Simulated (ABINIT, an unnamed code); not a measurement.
# Er (P6_3/mmc): electron-phonon coupling, part 2 of 2

Aim: phonons of metallic Er (P6_3/mmc) and how strongly they couple to the electrons.

ABINIT 10.8.3; DFT PBE, scalar-relativistic, plane waves, PseudoDojo norm-conserving, 4f in core pseudopotentials.

So far, electron-phonon coupling constant: step 10 (coupling on the Fermi surface) 0.694; step 11 (integration Gaussian, broadening 0.005 Ha) 0.600. Also logarithmic mean frequency weighted by the coupling (K): step 10 106; step 11 104. The relaxed cell has a = 3.564, c = 5.564 Å (conventional setting).

### 12. Electron-phonon sums

The same sum with Gaussians of 0.27 eV shows how far λ hangs on the way of summing.

Input file eph.abi:

```
# electron-phonon driver
optdriver 7
eph_task 1
getwfk_filepath "nscfo_WFK"
getddb_filepath "all_DDB"
getdvdb_filepath "all_DVDB"
ddb_ngqpt 4 4 2
eph_intmeth 1
eph_fsmear 0.01
eph_fsewin 0.15
symdynmat 0
dipdip 0
dipquad 0
quadquad 0
ph_ngqpt 12 12 12
ph_nqshift 1
ph_qshift 0.0 0.0 0.0
ph_intmeth 1
ph_smear 3.0 meV
ph_ndivsm 8
ph_nqpath 8
ph_qpath 
    0.0 0.0 0.0
    0.5 0.0 0.0
    0.33333333 0.33333333 0.0
    0.0 0.0 0.0
    0.0 0.0 0.5
    0.5 0.0 0.5
    0.33333333 0.33333333 0.5
    0.0 0.0 0.5
prtphdos 0

# basis, mesh and filling
ecut 22.0
ngkpt 24 24 12
nshiftk 1
shiftk 0.0 0.0 0.0
istwfk *1
occopt 7
tsmear 0.01
nband 18
nstep 100
diemac 1000000.0
prtebands 0
prtgsr 0

# cell and atoms
acell 3*1.0 Angstrom
rprim 
    3.563923418 0.0 0.0
    -1.781961709 3.086448217 0.0
    0.0 0.0 5.563654283
ntypat 1
znucl 68
natom 2
typat 1 1
xred 
    1/3 2/3 0.25
    2/3 1/3 0.75
pp_dirpath "./pseudo"
pseudos "Er.upf"
```

The run is started by

```
OMP_NUM_THREADS=1 mpirun -n 16 abinit eph.abi > eph.log
```

Read from the output:

* electron-phonon coupling constant: 0.4924
* logarithmic mean frequency weighted by the coupling: 104.3 K

Couplings of single modes at the solved wavevectors; frequencies and widths converted from Hartree. Mode couplings, the first 40 of 45 rows:

```tsv
q (fractions)	mode	frequency (cm⁻¹)	lambda	linewidth (GHz)
0 0 0	4	66.9	0.1423	26.04
0 0 0	5	66.9	0.1423	26.04
0 0 0	6	113.6	0.0452	23.83
0.25 0 0	1	43	0.0789	5.95
0.25 0 0	2	44.1	0.0793	6.3
0.25 0 0	3	70.4	0.068	13.76
0.25 0 0	4	81.4	0.0834	22.56
0.25 0 0	5	89.2	0.0995	32.35
0.25 0 0	6	112.6	0.0304	15.73
0.5 0 0	1	57.2	0.0963	12.88
0.5 0 0	2	67.3	0.0911	16.84
0.5 0 0	3	91.1	0.1032	35
0.5 0 0	4	100.6	0.0366	15.1
0.5 0 0	5	103.2	0.054	23.51
0.5 0 0	6	104.1	0.0349	15.44
0.25 0.25 0	1	69	0.096	18.68
0.25 0.25 0	2	72	0.0917	19.42
0.25 0.25 0	3	79.3	0.096	24.67
0.25 0.25 0	4	97.7	0.0754	29.41
0.25 0.25 0	5	99.9	0.0702	28.58
0.25 0.25 0	6	100.3	0.0456	18.72
0 0 0.5	1	48.6	0.052	5.02
0 0 0.5	2	48.6	0.052	5.02
0 0 0.5	3	48.6	0.052	5.02
0 0 0.5	4	48.6	0.052	5.02
0 0 0.5	5	82.2	0.0676	18.65
0 0 0.5	6	82.2	0.0676	18.65
0.25 0 0.5	1	64.3	0.1027	17.32
0.25 0 0.5	2	64.3	0.1027	17.32
0.25 0 0.5	3	64.5	0.0723	12.31
0.25 0 0.5	4	64.5	0.0723	12.31
0.25 0 0.5	5	94.8	0.0518	19.01
0.25 0 0.5	6	94.8	0.0518	19.01
0.5 0 0.5	1	68.1	0.1402	26.52
0.5 0 0.5	2	68.1	0.1402	26.52
0.5 0 0.5	3	77.6	0.072	17.72
0.5 0 0.5	4	77.6	0.072	17.72
0.5 0 0.5	5	101.3	0.0799	33.48
0.5 0 0.5	6	101.3	0.0799	33.48
0.25 0.25 0.5	1	54.9	0.1968	24.24
```

The run also writes an interpolated α²F; it is smeared by 3 meV, which distorts soft spectra, and is not used here.

λ sums to 0.49 on the q mesh, where the acoustic modes at Γ count as zero, against 0.69 by tetrahedra; the strongest single coupling, 0.20, is that of mode 1 at q = (0.25 0.25 0.5).

### 13. The ways of summing compared

On a dense enough mesh, tetrahedra and narrow Gaussians give the same coupling.

λ by way of summing:

```tsv
Fermi-surface sums	lambda (q mesh)	ω_log (K)
tetrahedra	0.6942	105.5
Gaussian 0.005 Ha	0.6003	104.1
Gaussian 0.01 Ha	0.4924	104.3
```

On the q mesh λ spans 0.49 to 0.69, so the value hangs on the way of summing and is not settled.

### 14. A second program

A second program on the same cell, potentials, cutoff and meshes tests the implementation of the phonon response, not its convergence. Its couplings are summed in its own way.

This step: DFT PBE, scalar-relativistic, plane waves, norm-conserving pseudopotentials, 4f in core (unnamed code).

Input file input.yaml:

```yaml
crystal:
  lattice:
    - [3.5639234182, 0.0, 0.0]
    - [-1.7819617091, 3.0864482173, 0.0]
    - [0.0, 0.0, 5.563654283]
  atoms:
    - { symbol: Er, position: [0.3333333333, 0.6666666667, 0.25] }
    - { symbol: Er, position: [0.6666666667, 0.3333333333, 0.75] }
kpoints:
  mp_grid: { grid: [12, 12, 6] }
hamiltonian:
  xc: pbe
  pseudopotentials:
    kind: nc
    paw: { Er: "pseudopotentials/pbe/nc/lanthanide_3plus/Er.nc.paw" }
    accuracy: standard
scf:
  occupations: { method: gaussian, width: 0.27211 }
output:
  eigenvalues: true
basis:
  ecutwfc: 598.65
phonons:
  method: dfpt
  qmesh: [4, 4, 2]
  temperatures: { t_max: 1000, t_step: 50 }
  qpath:
    path:
      - [[0.0, 0.0, 0.0], [0.5, 0.0, 0.0], [0.33333333, 0.33333333, 0.0], [0.0, 0.0, 0.0], [0.0, 0.0, 0.5], [0.5, 0.0, 0.5], [0.33333333, 0.33333333, 0.5], [0.0, 0.0, 0.5]]
      - [[0.5, 0.0, 0.5], [0.5, 0.0, 0.0]]
      - [[0.33333333, 0.33333333, 0.5], [0.33333333, 0.33333333, 0.0]]
    npoints: 10
  electrical_resistivity: { temperatures: [77, 300], mesh: [24, 24, 12] }
```

The run is started by

```
dft run input.yaml --threads 16 --pin off --max-ram 32768MiB --backend cpu --events-out ev --progress --plain --runs-dir out
```

Wall time 3.5 min (16 threads); peak memory 3.9 GiB; 52 min of CPU time.

Read from the output:

| Quantity | Value |
| --- | --- |
| sum-rule residual before enforcement | 6.76e-5 eV/Å² |
| mean frequency | 78.7 cm⁻¹ |
| Debye temperature (second moment) | 151 K |
| logarithmic mean frequency | 75.5 cm⁻¹ |
| electron-phonon coupling constant | 0.6042 |
| logarithmic mean frequency weighted by the coupling | 102.3 K |
| highest optical zone-centre mode (no LO-TO term) | 113.6 cm⁻¹ |
| lowest mode on the q mesh (acoustic ones at the zone centre apart) | 42.98 cm⁻¹ |
| zero-point energy per atom | 14.64 meV |

The alpha^2 F has structure finer than the step of the table below, so its rows give means over 0.5 meV, whole bins alone (the curve runs from 0.028 to 14.1 meV). Peaks (meV: height): 6.82: 0.525, 10.25: 0.47, 12.29: 0.895, 12.51: 0.641.

Table of alpha^2 F by phonon energy; means over each step:

phonon energy (meV), alpha^2 F and a bar:
```
      0.5      0.000 
      1.0      0.000 
      1.5      0.001 
      2.0      0.002 
      2.5      0.003 
      3.0      0.005 
      3.5      0.008 
      4.0      0.013 #
      4.5      0.021 #
      5.0      0.033 ##
      5.5      0.051 ##
      6.0      0.081 ####
      6.5      0.227 ###########
      7.0      0.508 #########################
      7.5      0.435 #####################
      8.0      0.343 #################
      8.5      0.315 ###############
      9.0      0.282 ##############
      9.5      0.338 ################
     10.0      0.391 ###################
     10.5      0.365 ##################
     11.0      0.325 ################
     11.5      0.311 ###############
     12.0      0.355 #################
     12.5      0.617 ##############################
     13.0      0.359 #################
     13.5      0.118 ######
```

### 15. Side by side: ABINIT PseudoDojo and the unnamed code, PseudoDojo

Worked out from the results:

```yaml
root_mean_square_difference: 0.03 cm⁻¹
largest_difference: 0.08 cm⁻¹
root_mean_square_difference_on_the_path: 0 cm⁻¹
largest_difference_on_the_path: 0.1 cm⁻¹
```

The two runs side by side. Further quantities:

```tsv
quantity	ABINIT PseudoDojo	unnamed code, PseudoDojo
λ	0.6942	0.604
ω_log (K)	105.5	102.3
```

The interpolated bands of the two lie on top of each other.

At the solved wavevectors the largest difference (acoustic modes at Γ apart) is 0.07 % of the highest mode; λ differs by 15 %.

### 16. Results

| Quantity | Value |
| --- | --- |
| space group after relaxation | P6_3/mmc |
| volume per atom | 30.6 Å³ |
| highest optical zone-centre mode (no LO-TO term) | 113.7 cm⁻¹ |
| lowest optical zone-centre mode | 67.0 cm⁻¹ |
| q mesh | 4×4×2 |
| lowest mode on the q mesh (acoustic ones at the zone centre apart) | 43.0 cm⁻¹ |
| zero-point energy per atom | 14.6 meV |
| heat capacity at 300 K | 24.6 J/(mol atoms K) |
| vibrational entropy at 300 K | 50.5 J/(mol atoms K) |
| electron-phonon coupling constant | 0.694 |
| logarithmic mean frequency weighted by the coupling | 105.5 K |
| density of states at the Fermi level | 3.50 states/eV/cell |
| imaginary modes on the q mesh | none |
| largest difference from the unnamed code, PseudoDojo | 0.08 cm⁻¹ |

These meshes don't fix the electron-phonon coupling of Er (P6_3/mmc): λ on the q mesh runs from 0.49 to 0.69 with the way of summing. Er (P6_3/mmc) is dynamically stable on the 4×4×2 mesh; its spectrum reaches 114 cm⁻¹. At the PBE level the optical modes of Er (P6_3/mmc) at the zone centre run from 67 to 114 cm⁻¹. The base run prints -1.1 GPa, mostly the error of a finite basis; the relaxation, with a smoothed and higher cutoff, had brought the cell to rest. λ is 0.69 by tetrahedra on the dense mesh and 0.60 by the unnamed code's sums without a broadening; neither is converged in the meshes. ABINIT PseudoDojo and the unnamed code, PseudoDojo agree to 0.08 cm⁻¹ (0.07 % of the highest mode compared) on all solved modes but the acoustic ones at Γ. These are harmonic frequencies at zero temperature: anharmonic shifts and linewidths and thermal expansion are left out. Spin-orbit coupling is left out, which can matter for the heavy elements here. In a metal the frequencies hang on the k mesh and the smearing, most of all near Kohn anomalies. The 4f electrons are frozen in the core as for a trivalent ion, so their moments and any magnetic order are left out. The unnamed code warns that the cutoff lies 21 % under the one recommended for these files; agreement at one cutoff is not convergence.

[Host names and launcher messages were left out of these logs when they were recorded.]

[Logs are printed without paths, hosts, clocks, repeated set-up lines and the standing remarks that a program may print on its own settings, such as how far it seeks lower states.]

[Hosts, paths, dates, database ids (printed as entryN), source tags and the programs' standing remarks are cut or masked in the printed files.]
